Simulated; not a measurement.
**The substitutional impurity Te_Si in ThSiO4 (I4_1/amd) at charge 0**

Wanted: the geometry of Te_Si at charge 0 in ThSiO4 (I4_1/amd), and the states that it brings. We take a cell of 48 host atoms with 1 Si taken out and 1 Te put in.

Method: plane-wave PAW DFT, PBEsol; relaxation and single points of a defect supercell.

### 1. The structure

The cell holds 48 atoms: 8 Th, 7 Si, 1 Te and 32 O. Its edges and angles: a = 9.515 Å, b = 9.515 Å, c = 10.083 Å, α = 58.0°, β = 58.0°, γ = 64.0°. It derives from ThSiO4 (space group I4_1/amd). Nearest the centre at fractional (0.500, 0.500, 0.500): Te11 at 0.00 Å, O18 at 1.64 Å, O31 at 1.64 Å, O34 at 1.64 Å, O47 at 1.64 Å, Th4 at 3.15 Å, Th2 at 3.15 Å, O38 at 3.49 Å.

The host's dielectric constants go in as inputs: (3.70, 3.70, 3.93) for the electrons alone, (13.47, 13.47, 11.97) with the ions, from a response run on this crystal (DFPT, PBEsol) at that run's own cell.

The cell's shortest repeat is 9.5 Å.

### 2. Relaxation, PBEsol

Each atom starts 0.05 Å or so off its site in a random direction: a symmetric start keeps its symmetry, and would miss off-centre moves and Jahn–Teller distortions. Forces are taken at one point at (¼, ¼, ¼).

q0.relax/input.yaml

```yaml
crystal:
  lattice:
    - [0.0, 7.12975487, 6.30160584]
    - [7.12975487, 0.0, 6.30160584]
    - [7.12975487, 7.12975487, 0.0]
  atoms:
    - { symbol: Th, position: [0.0, 0.0, 0.5] }
    - { symbol: Th, position: [0.25, 0.25, 0.75] }
    - { symbol: Th, position: [0.5, 0.5, 0.0] }
    - { symbol: Th, position: [0.75, 0.75, 0.25] }
    - { symbol: Th, position: [0.125, 0.625, 0.375] }
    - { symbol: Th, position: [0.375, 0.875, 0.625] }
    - { symbol: Th, position: [0.625, 0.125, 0.875] }
    - { symbol: Th, position: [0.875, 0.375, 0.125] }
    - { symbol: Si, position: [0.0, 0.0, 0.0] }
    - { symbol: Si, position: [0.25, 0.25, 0.25] }
    - { symbol: Si, position: [0.5, 0.5, 0.5] }
    - { symbol: Si, position: [0.75, 0.75, 0.75] }
    - { symbol: Si, position: [0.125, 0.625, 0.875] }
    - { symbol: Si, position: [0.375, 0.875, 0.125] }
    - { symbol: Si, position: [0.625, 0.125, 0.375] }
    - { symbol: Si, position: [0.875, 0.375, 0.625] }
    - { symbol: O, position: [0.24484005, 0.42207044, 0.25515995] }
    - { symbol: O, position: [0.49484005, 0.67207044, 0.50515995] }
    - { symbol: O, position: [0.74484005, 0.92207044, 0.75515995] }
    - { symbol: O, position: [0.99484005, 0.17207044, 0.00515995] }
    - { symbol: O, position: [0.11984005, 0.79707044, 0.70292956] }
    - { symbol: O, position: [0.36984005, 0.04707044, 0.95292956] }
    - { symbol: O, position: [0.61984005, 0.29707044, 0.20292956] }
    - { symbol: O, position: [0.86984005, 0.54707044, 0.45292956] }
    - { symbol: O, position: [0.04707044, 0.36984005, 0.63015995] }
    - { symbol: O, position: [0.29707044, 0.61984005, 0.88015995] }
    - { symbol: O, position: [0.54707044, 0.86984005, 0.13015995] }
    - { symbol: O, position: [0.79707044, 0.11984005, 0.38015995] }
    - { symbol: O, position: [0.17207044, 0.99484005, 0.82792956] }
    - { symbol: O, position: [0.42207044, 0.24484005, 0.07792956] }
    - { symbol: O, position: [0.67207044, 0.49484005, 0.32792956] }
    - { symbol: O, position: [0.92207044, 0.74484005, 0.57792956] }
    - { symbol: O, position: [0.07792956, 0.25515995, 0.24484005] }
    - { symbol: O, position: [0.32792956, 0.50515995, 0.49484005] }
    - { symbol: O, position: [0.57792956, 0.75515995, 0.74484005] }
    - { symbol: O, position: [0.82792956, 0.00515995, 0.99484005] }
    - { symbol: O, position: [0.20292956, 0.88015995, 0.29707044] }
    - { symbol: O, position: [0.45292956, 0.13015995, 0.54707044] }
    - { symbol: O, position: [0.70292956, 0.38015995, 0.79707044] }
    - { symbol: O, position: [0.95292956, 0.63015995, 0.04707044] }
    - { symbol: O, position: [0.13015995, 0.45292956, 0.86984005] }
    - { symbol: O, position: [0.38015995, 0.70292956, 0.11984005] }
    - { symbol: O, position: [0.63015995, 0.95292956, 0.36984005] }
    - { symbol: O, position: [0.88015995, 0.20292956, 0.61984005] }
    - { symbol: O, position: [0.00515995, 0.82792956, 0.17207044] }
    - { symbol: O, position: [0.25515995, 0.07792956, 0.42207044] }
    - { symbol: O, position: [0.50515995, 0.32792956, 0.67207044] }
    - { symbol: O, position: [0.75515995, 0.57792956, 0.92207044] }
  supercell: [1, 1, 1]
  defects: [{ substitution: { at: 10, symbol: Te } }]
basis:
  ecutwfc: 420
  xc_grid: 2
hamiltonian:
  xc: pbesol
kpoints:
  mp_grid: { grid: [1, 1, 1], shift: [0.25, 0.25, 0.25] }
scf:
  occupations: { method: fixed }
  max_iter: 60
output:
  forces: true
  charged_corrections: { epsilon: [3.7, 3.7, 3.93], static_epsilon: [13.47, 13.47, 11.97] }
relax:
  f_tol: 0.02
  max_steps: 80
  random_displacement: { amplitude: 0.05, seed: 2286 }
checkpoint:
  write: "../q0.relax.run"
  compress: false
  write_wavefunctions: true
  write_every: 100000
```

Started as:

```console
> dft run input.yaml --threads 4 --pin off --max-ram 7536MiB --backend cpu --events-out ev --progress --plain --runs-dir out
```

Numbers of over 12 decimals in the logs are rounded to 6 here.

Log:

```text
[... repeated set-up lines and file paths are left out, and long positions are rounded to six places ...]
Engine: dft, aarch64-unknown-linux-gnu
Pseudopotentials: kind: paw
Pseudopotential: Th, paw, valence charge 12, recommended cutoff 420 eV (normal), Th.paw
Pseudopotential: Si, paw, valence charge 4, recommended cutoff 420 eV (normal), Si.paw
Pseudopotential: Te, paw, valence charge 16, recommended cutoff 420 eV (normal), Te.paw
Pseudopotential: O, paw, valence charge 6, recommended cutoff 420 eV (normal), O.paw
Functional definition: PBEsol
  exchange = pbesol_x
  correlation = pbesol_c
Crystal: 48 atoms, lattice volume = 640.664 Å³
Basis set: ecut = 420 eV, 12505 PW (Γ), exchange–correlation on 128×128×144 points (8 copies of the dense FFT grid, shifted against one another)
Bands: 214, of which v1, the nominal top of the filled ones, is band 166 counted from 1 (165 counted from 0)
Symmetry: 1 space group operations
k-points: 1
Non-local potential: Th, projectors of the file, l = 0: 3, l = 1: 2, l = 2: 2, l = 3: 3
Non-local potential: Si, projectors of the file, l = 0: 2, l = 1: 2, l = 2: 2
Non-local potential: Te, projectors of the file, l = 0: 2, l = 1: 2, l = 2: 2, l = 3: 2
Non-local potential: O, projectors of the file, l = 0: 2, l = 1: 2, l = 2: 1
PAW form: soft (Blöchl's): semilocal exchange-correlation on the pseudo side does not see the compensation charge
PAW frozen core: Th, regenerated for the run's functional, and the local potential with it (the file was generated under x = pbe(κ = 0.804, μ = 0.219515), c = pbe(β = 0.066725))
PAW frozen core: Si, regenerated for the run's functional, and the local potential with it (the file was generated under x = pbe(κ = 0.804, μ = 0.219515), c = pbe(β = 0.066725))
PAW frozen core: Te, regenerated for the run's functional, and the local potential with it (the file was generated under x = pbe(κ = 0.804, μ = 0.219515), c = pbe(β = 0.066725))
PAW frozen core: O, regenerated for the run's functional, and the local potential with it (the file was generated under x = pbe(κ = 0.804, μ = 0.219515), c = pbe(β = 0.066725))
PAW one-centre angular grid: Th, 590 points (default); XC on 64 Gauss nodes
PAW one-centre angular grid: Si, 110 points (default); XC on 64 Gauss nodes
PAW one-centre angular grid: Te, 590 points (default); XC on 64 Gauss nodes
PAW one-centre angular grid: O, 110 points (default); XC on 64 Gauss nodes
Initial density: superposition of atomic densities (neutral atoms: chi_scale 0, normalization atom), corrected by the library's trained network
Initial wavefunctions: pseudopotential atomic-orbital guess
Functional: x = pbesol(κ = 0.804, μ = 0.123457), c = pbesol(β = 0.046)
SCF iter   1: F=—  HF=-133713.350801 eV  |F-HF|=—  |Δ(HF+E_count)|=         —  Δρ=2.14e-2  dr2=4.77e0  ethr=1.77e-3  ⟨swp⟩=8.0  Hψ=837  notcnv=0  defer=45
preconditioner: auto → Resta (q_TF=auto, 2.445 Å⁻¹)  ε∞=4.9  [insulator: Δε(μ)=1.159 eV  Ē_g=13.032 eV  n_scr=160 (ndim 8)  ℏωp=25.6 eV  f_vac=0.033  ε∞_Penn≈4.9]
SCF iter   2: F=—  HF=-133712.349175 eV  |F-HF|=—  |Δ(HF+E_count)|=    1.00e0  Δρ=6.98e-3  dr2=4.68e-1  ethr=1.44e-3  ⟨swp⟩=4.0  Hψ=338  notcnv=0  defer=42
SCF iter   3: F=—  HF=-133712.253776 eV  |F-HF|=—  |Δ(HF+E_count)|=   9.54e-2  Δρ=2.65e-3  dr2=1.13e-1  ethr=1.41e-4  ⟨swp⟩=4.0  Hψ=392  notcnv=0  defer=46
SCF iter   4: F=—  HF=-133712.230018 eV  |F-HF|=—  |Δ(HF+E_count)|=   2.38e-2  Δρ=1.16e-3  dr2=1.03e-2  ethr=3.42e-5  ⟨swp⟩=4.0  Hψ=353  notcnv=0  defer=46
SCF iter   5: F=—  HF=-133712.229550 eV  |F-HF|=—  |Δ(HF+E_count)|=   4.68e-4  Δρ=4.63e-4  dr2=1.60e-3  ethr=3.10e-6  ⟨swp⟩=2.0  Hψ=334  notcnv=0  defer=46
SCF iter   6: F=—  HF=-133712.230360 eV  |F-HF|=—  |Δ(HF+E_count)|=   8.10e-4  Δρ=2.91e-4  dr2=5.00e-4  ethr=4.81e-7  ⟨swp⟩=4.0  Hψ=369  notcnv=0  defer=46
SCF iter   7: F=—  HF=-133712.230322 eV  |F-HF|=—  |Δ(HF+E_count)|=   3.81e-5  Δρ=6.43e-5  dr2=3.06e-5  ethr=1.51e-7  ⟨swp⟩=3.0  Hψ=333  notcnv=0  defer=46
SCF iter   8: F=—  HF=-133712.230340 eV  |F-HF|=—  |Δ(HF+E_count)|=   1.76e-5  Δρ=3.83e-5  dr2=1.05e-5  ethr=3.01e-9  ⟨swp⟩=7.0  Hψ=706  notcnv=0
SCF iter   9: F=-133712.230340 eV  HF=-133712.230340 eV  |F-HF|=5.07e-7  |Δ(HF+E_count)|=   4.67e-7  Δρ=1.46e-5  dr2=1.61e-6  ethr=3.01e-9  ⟨swp⟩=7.0  Hψ=699  notcnv=0
SCF 1 converged in 9 iterations: F = -133712.230340 eV  dr2 = 1.61e-6
  greatest PAW one-centre occupation: 1.001 electrons in one spin orbital (limit 2), on the Te atom at site 10 (counted from 0), in its partial waves of l = 2
relax step   1: F+E_penalty+E_count = -133712.23033990 eV  Δ(F+E_penalty+E_count) = +0.000e0 eV  max|allowed force component| = 1.218e1 eV/Å  Δτ_max = 0.0000 Å  (9 SCF iters, dr2 threshold 1.00e-5 eV, accepted)
[... the SCF cycles and remarks between the steps are left out from here to the last step ...]
relax step   2: F+E_penalty+E_count = -133718.96260406 eV  Δ(F+E_penalty+E_count) = -6.732e0 eV  max|allowed force component| = 4.267e0 eV/Å  Δτ_max = 0.1993 Å  (7 SCF iters, dr2 threshold 1.00e-4 eV, accepted)
relax step   3: F+E_penalty+E_count = -133721.44711083 eV  Δ(F+E_penalty+E_count) = -2.485e0 eV  max|allowed force component| = 2.467e0 eV/Å  Δτ_max = 0.2000 Å  (7 SCF iters, dr2 threshold 1.00e-4 eV, accepted)
relax step   4: F+E_penalty+E_count = -133722.21270420 eV  Δ(F+E_penalty+E_count) = -7.656e-1 eV  max|allowed force component| = 1.158e0 eV/Å  Δτ_max = 0.1985 Å  (7 SCF iters, dr2 threshold 1.00e-4 eV, accepted)
relax step   5: F+E_penalty+E_count = -133722.49325347 eV  Δ(F+E_penalty+E_count) = -2.805e-1 eV  max|allowed force component| = 5.702e-1 eV/Å  Δτ_max = 0.2000 Å  (7 SCF iters, dr2 threshold 1.00e-4 eV, accepted)
relax step   6: F+E_penalty+E_count = -133722.61264844 eV  Δ(F+E_penalty+E_count) = -1.194e-1 eV  max|allowed force component| = 5.661e-1 eV/Å  Δτ_max = 0.1091 Å  (6 SCF iters, dr2 threshold 7.16e-5 eV, accepted)
relax step   7: F+E_penalty+E_count = -133722.81534187 eV  Δ(F+E_penalty+E_count) = -2.027e-1 eV  max|allowed force component| = 3.556e-1 eV/Å  Δτ_max = 0.2000 Å  (7 SCF iters, dr2 threshold 7.77e-5 eV, accepted)
relax step   8: F+E_penalty+E_count = -133722.84415311 eV  Δ(F+E_penalty+E_count) = -2.881e-2 eV  max|allowed force component| = 3.788e-1 eV/Å  Δτ_max = 0.0798 Å  (6 SCF iters, dr2 threshold 4.99e-5 eV, accepted)
relax step   9: F+E_penalty+E_count = -133722.86336750 eV  Δ(F+E_penalty+E_count) = -1.921e-2 eV  max|allowed force component| = 6.132e-2 eV/Å  Δτ_max = 0.0323 Å  (5 SCF iters, dr2 threshold 5.66e-5 eV, accepted)
relax step  10: F+E_penalty+E_count = -133722.86505787 eV  Δ(F+E_penalty+E_count) = -1.690e-3 eV  max|allowed force component| = 3.489e-2 eV/Å  Δτ_max = 0.0134 Å  (7 SCF iters, accepted)
SCF iter   1: F=—  HF=-133722.864661 eV  |F-HF|=—  |Δ(HF+E_count)|=         —  Δρ=2.11e-4  dr2=1.84e-4  ethr=4.14e-7  ⟨swp⟩=5.0  Hψ=440  notcnv=0  defer=46
SCF iter   2: F=—  HF=-133722.864620 eV  |F-HF|=—  |Δ(HF+E_count)|=   4.03e-5  Δρ=1.12e-4  dr2=5.46e-5  ethr=5.54e-8  ⟨swp⟩=2.0  Hψ=388  notcnv=0  defer=46
SCF iter   3: F=—  HF=-133722.865334 eV  |F-HF|=—  |Δ(HF+E_count)|=   7.13e-4  Δρ=3.56e-5  dr2=6.85e-6  ethr=1.64e-8  ⟨swp⟩=2.0  Hψ=269  notcnv=0  defer=44
SCF iter   4: F=—  HF=-133722.865332 eV  |F-HF|=—  |Δ(HF+E_count)|=   1.25e-6  Δρ=1.10e-5  dr2=7.56e-7  ethr=2.06e-9  ⟨swp⟩=2.0  Hψ=325  notcnv=0  defer=44
SCF iter   5: F=-133722.865332 eV  HF=-133722.865332 eV  |F-HF|=2.91e-9  |Δ(HF+E_count)|=   1.48e-9  Δρ=3.57e-6  dr2=9.39e-8  ethr=3.01e-11  ⟨swp⟩=3.0  Hψ=844  notcnv=0
SCF 11 converged in 5 iterations: F = -133722.865332 eV  dr2 = 9.39e-8
relax step  11: F+E_penalty+E_count = -133722.86533239 eV  Δ(F+E_penalty+E_count) = -2.745e-4 eV  max|allowed force component| = 4.033e-3 eV/Å  Δτ_max = 0.0040 Å  (5 SCF iters, accepted)
NSCF: frozen V_eff on 1 k-points
the band table was solved once a step of the walk had ended and its energy, with any forces and stress, was formed, with the checks that follow a solve (1064 applications of the Hamiltonian). They found nothing against the state; [...]
SCF converged after 5 iterations
Free energy (F): -133722.865332 eV
Harris-Foulkes:  -133722.865332 eV  (|F-HF|=2.91e-9)
Internal energy: -133722.865332 eV  (E = F + TS)
E sigma→0 (E₀):  -133722.865332 eV
Fermi energy:    8.835937 eV
--- Per-component energies (eV) ---
  E_band       = -542.150358
  E_kinetic    = 7987.684345
  E_local      = -16782.145974  (includes V_loc(G=0)·N_el)
  E_nonlocal   = 2677.418979
  E_hartree    = 6200.112976
  E_xc         = -5965.471862
  E_vxc        = -4896.241514  (∫ρ·V_xc dr)
  E_paw        = -107949.528183  (= ΣΔE_a)
  E_vpaw       = -1929.170055  (= ΣTr[D̂ρ^β])
  E_aug_tail   = 0.079058  (compensation charges beyond the density's cutoff)
  E_ewald      = -19893.838252
  E_core_change = 2.823582  (= ΣΔE_core)
  E_smearing   = -0.000000  (= −TS)
  E_closure    = 0.000000  (closes the sum)
  Σ components = -133722.865332   (vs F -133722.865332, Δ=0.00e0)
--- Forces (eV/Å), atoms counted from 1 ---
  atom   1  Th     0.00017534    -0.00032445    -0.00012544
  atom   2  Th    -0.00283903    -0.00197507     0.00087292
  [... 1 atom left out ...]
  atom   4  Th     0.00133215     0.00380279     0.00128262
  [... 6 atoms left out ...]
  atom  11  Te    -0.00107578     0.00032138    -0.00183382
  [... 6 atoms left out ...]
  atom  18  O     -0.00029639     0.00034904     0.00156293
  [... 8 atoms left out ...]
  atom  27  O      0.00098913    -0.00036245    -0.00018038
  [... 3 atoms left out ...]
  atom  31  O     -0.00112141     0.00013706    -0.00011404
  [... 2 atoms left out ...]
  atom  34  O      0.00144413     0.00107398    -0.00031065
  [... 3 atoms left out ...]
  atom  38  O     -0.00079768    -0.00001745     0.00042057
  [... 2 atoms left out ...]
  atom  41  O      0.00104835    -0.00081763     0.00157384
  [... 5 atoms left out ...]
  atom  47  O     -0.00101679    -0.00081434    -0.00091928
  [... 1 atom left out ...]
  max |Σ_I F_I| component: 7.46e-5 eV/Å
--- Band table (eV) ---
  k-point 0: bands = ["-28.5608", "-28.5243", "-28.4922", "-28.4481", [... 206 left out ...] "14.2202", "14.2225", "14.2426", "14.2696"]
--- Relaxed structure (11 steps of the walk, 11 accepted, 0 SCFs on fresh bases) ---
  F+E_penalty+E_count = -133722.86533239 eV   max|allowed force component| = 4.033e-3 eV/Å
  atoms:
    - { symbol: Th, position: [0.002987, -0.002693, 0.499129] }
    - { symbol: Th, position: [0.239221, 0.245870, 0.753171] }
    [... 1 atom left out ...]
    - { symbol: Th, position: [0.754397, 0.761068, 0.245039] }
    [... 6 atoms left out ...]
    - { symbol: Te, position: [0.448247, 0.552044, 0.499078] }
    [... 6 atoms left out ...]
    - { symbol: O, position: [0.552997, 0.679071, 0.519715] }
    [... 8 atoms left out ...]
    - { symbol: O, position: [0.542726, 0.868525, 0.135838] }
    [... 3 atoms left out ...]
    - { symbol: O, position: [0.663106, 0.512670, 0.321198] }
    [... 2 atoms left out ...]
    - { symbol: O, position: [0.321227, 0.447218, 0.478480] }
    [... 3 atoms left out ...]
    - { symbol: O, position: [0.462914, 0.119157, 0.558611] }
    [... 2 atoms left out ...]
    - { symbol: O, position: [0.131778, 0.457522, 0.862405] }
    [... 5 atoms left out ...]
    - { symbol: O, position: [0.487610, 0.337231, 0.677013] }
    [... 1 atom left out ...]
```

The job ended after 69 s (4 threads of Arm Neoverse V1, shared host; peak memory 1.2 GiB; 4.4 min of CPU time).

The steps of the relaxation:

| step | energy less that of the first step (eV) | largest force component (eV/Å) |
| --- | --- | --- |
| 1 | 0.0000 | 12.1770 |
| 2 | -6.7323 | 4.2669 |
| 3 | -9.2168 | 2.4671 |
| 4 | -9.9824 | 1.1578 |
| 5 | -10.2629 | 0.5702 |
| 6 | -10.3823 | 0.5661 |
| 7 | -10.5850 | 0.3556 |
| 8 | -10.6138 | 0.3788 |
| 9 | -10.6330 | 0.0613 |
| 10 | -10.6347 | 0.0349 |
| 11 | -10.6350 | 0.0040 |

The atoms that moved most (Å, from the sites as typed, ahead of the random displacement, the mean shift of all atoms taken out):

| atom | dx | dy | dz | length |
| --- | --- | --- | --- | --- |
| O34 | -0.530 | -0.154 | -0.409 | 0.687 |
| O18 | 0.154 | 0.529 | 0.409 | 0.686 |
| Te11 | 0.364 | -0.365 | 0.000 | 0.516 |
| O38 | 0.004 | 0.164 | -0.008 | 0.164 |
| O24 | -0.164 | -0.004 | 0.008 | 0.164 |
| O47 | 0.102 | -0.079 | -0.054 | 0.140 |
| O31 | 0.079 | -0.101 | 0.054 | 0.139 |
| O25 | 0.040 | -0.032 | -0.124 | 0.134 |

The largest force component ends at 0.0040 eV/Å, within the tolerance of 0.02 eV/Å. The energy fell by 10.63 eV, counted from the randomly displaced start.

Neighbours of Te11 at the end:

| atom | distance (Å) |
| --- | --- |
| O31 | 1.921 |
| O47 | 1.921 |
| O18 | 2.010 |
| O34 | 2.010 |
| O27 | 3.239 |
| O41 | 3.239 |
| O21 | 3.276 |
| O37 | 3.276 |
| Th4 | 3.283 |
| Th2 | 3.284 |

[end of part 1 of 3]

[Logs are printed without paths, hosts, clocks, repeated set-up lines and the standing remarks that a program may print on its own settings, such as how far it seeks lower states.]

[Hosts, paths, dates, database ids (printed as entryN), source tags and the programs' standing remarks are cut or masked in the printed files.]

[A defect's name tells the site on which it was built; relaxed atoms can leave that site.]

[For some hosts the program warned that the k-mesh of the response run may be too coarse for force constants and the static dielectric constant; such warnings are not shown here.]
